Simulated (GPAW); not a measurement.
# I K edge and coordination

How does the coordination of the absorber show at the I K edge?

Each spectrum comes from a core-hole supercell calculation (GPAW, LDA, full core hole (charged cell), supercells with 6.9 to 7.9 Å between holes, Gaussian full width 10.6 eV). Logs are left out.

The database entry behind the starting cell differs from later determinations by our own check (about 0.3 % short), so it need not match the best structure at ambient conditions.

### 1. The absorbers

| crystal | absorber's surroundings | first and strongest maxima up to 27 eV above its own zero, eV (height) |
| --- | --- | --- |
| AgI (F-43m) | 4 Ag at 2.80 Å (tetrahedral, site symmetry -43m) | no clear maximum |
| AgI (Fm-3m) | 6 Ag at 3.03 Å (octahedral, site symmetry m-3m) | 7.4 eV (1.09) and 24.2 eV (1.32) |
| Ag3SI (Pm-3m) | 12 Ag at 3.46 Å (cuboctahedral, site symmetry m-3m) | 20.0 eV (1.35) |

### 2. The spectra

Energy from each crystal's own zero; each curve has a mean of 1 over its first 20 eV:

```
E (eV)  AgI F-43m  AgI Fm-3m  Ag3SI Pm-3m
 -2.00       0.33       0.30         0.32
 -1.25       0.40       0.37         0.39
 -0.50       0.48       0.45         0.46
  0.25       0.57       0.54         0.54
  1.00       0.65       0.63         0.61
  1.75       0.73       0.72         0.68
  2.50       0.81       0.81         0.74
  3.25       0.88       0.88         0.80
  4.00       0.93       0.95         0.84
  4.75       0.98       1.01         0.87
  5.50       1.02       1.05         0.90
  6.25       1.04       1.08         0.91
  7.00       1.06       1.09         0.92
  7.75       1.07       1.09         0.92
  8.50       1.07       1.08         0.93
  9.25       1.07       1.06         0.94
 10.00       1.06       1.04         0.95
 10.75       1.06       1.03         0.97
 11.50       1.06       1.01         1.00
 12.25       1.06       1.00         1.04
 13.00       1.06       1.00         1.08
 13.75       1.06       1.00         1.12
 14.50       1.07       1.01         1.16
 15.25       1.07       1.03         1.20
 16.00       1.08       1.06         1.24
 16.75       1.08       1.08         1.28
 17.50       1.09       1.12         1.30
 18.25       1.09       1.15         1.32
 19.00       1.10       1.18         1.34
 19.75       1.10       1.21         1.34
 20.50       1.11       1.24         1.34
 21.25       1.11       1.27         1.34
 22.00       1.12       1.29         1.32
 22.75       1.12       1.31         1.30
 23.50       1.13       1.32         1.28
 24.25       1.14       1.32         1.26
 25.00       1.14       1.32         1.23
 25.75       1.15       1.31         1.21
 26.50       1.16       1.29         1.19
 27.25       1.16       1.27         1.16
 28.00       1.16       1.25         1.15
 28.75       1.17       1.23         1.13
 29.50       1.17       1.20         1.12
 30.25       1.17       1.18         1.11
 31.00       1.16       1.15         1.10
 31.75       1.16       1.13         1.10
```

### 3. Reading

After the best relative shift (up to 4 eV allowed) the most alike pair, AgI (Fm-3m) and AgI (F-43m), differs by 8 % r.m.s., the least alike, Ag3SI (Pm-3m) and AgI (F-43m), by 12 %. Between 0 and 27 eV on the axis shown, these two part most near 19.4 eV, where Ag3SI (Pm-3m) is higher by 0.2. A K edge sees empty p states on the absorber.

The script folds with a Gaussian, whereas the core hole's own line is a Lorentzian, so the onset is too steep and the first peak too high. Lifetime broadening is put in by hand, and intensities beyond about 20 eV depend on it. The structures are entries of the Crystallography Open Database, used as given.

Wall times in the study that this comes from, which may hold more runs than are used here (GPAW, LDA, cutoff 430 eV), on shared hosts:

| run | formula | atoms | k-mesh | spectrum's k-mesh | empty bands | core hole | hardware | runs | wall time |
| --- | --- | --- | --- | --- | --- | --- | --- | --- | --- |
| SCF | Ag3SI | 5 | 5×5×5 | – | – | – | 4 MPI ranks of Intel Xeon Platinum 8375C at 2.90GHz (Ice Lake) | 1 | 8.1 s |
| SCF | Ag3SI | 10 | 4×4×4 | – | – | – | 4 MPI ranks of Intel Xeon Platinum 8375C at 2.90GHz (Ice Lake) | 1 | 19 s |
| core-level spectrum | Ag3SI | 10 | 4×4×4 | 4×4×4 | 142 | FCH | 4 MPI ranks of Intel Xeon Platinum 8375C at 2.90GHz (Ice Lake) | 1 | 45 s |
| SCF | AgI | 2 | 7×7×7 | – | – | – | 4 MPI ranks of Arm Neoverse V2 | 2 | 4.5 to 5.4 s each |
| SCF | AgI | 12 | 2×2×2 | – | – | – | 4 MPI ranks of Arm Neoverse V2 | 2 | 22 s each |
| core-level spectrum | AgI | 12 | 2×2×2 | 2×2×2 | 202 | FCH | 4 MPI ranks of Arm Neoverse V2 | 1 | 2.3 min |
| SCF | AgI | 12 | 3×3×3 | – | – | – | 4 MPI ranks of Arm Neoverse V2 | 1 | 60 s |
| core-level spectrum | AgI | 12 | 3×3×3 | 3×3×3 | 244 | FCH | 4 MPI ranks of Arm Neoverse V2 | 1 | 5.4 min |

[Logs are printed without paths, hosts, clocks, repeated set-up lines and the standing remarks that a program may print on its own settings, such as how far it seeks lower states.]

[Hosts, paths, dates, database ids (printed as entryN), source tags and the programs' standing remarks are cut or masked in the printed files.]
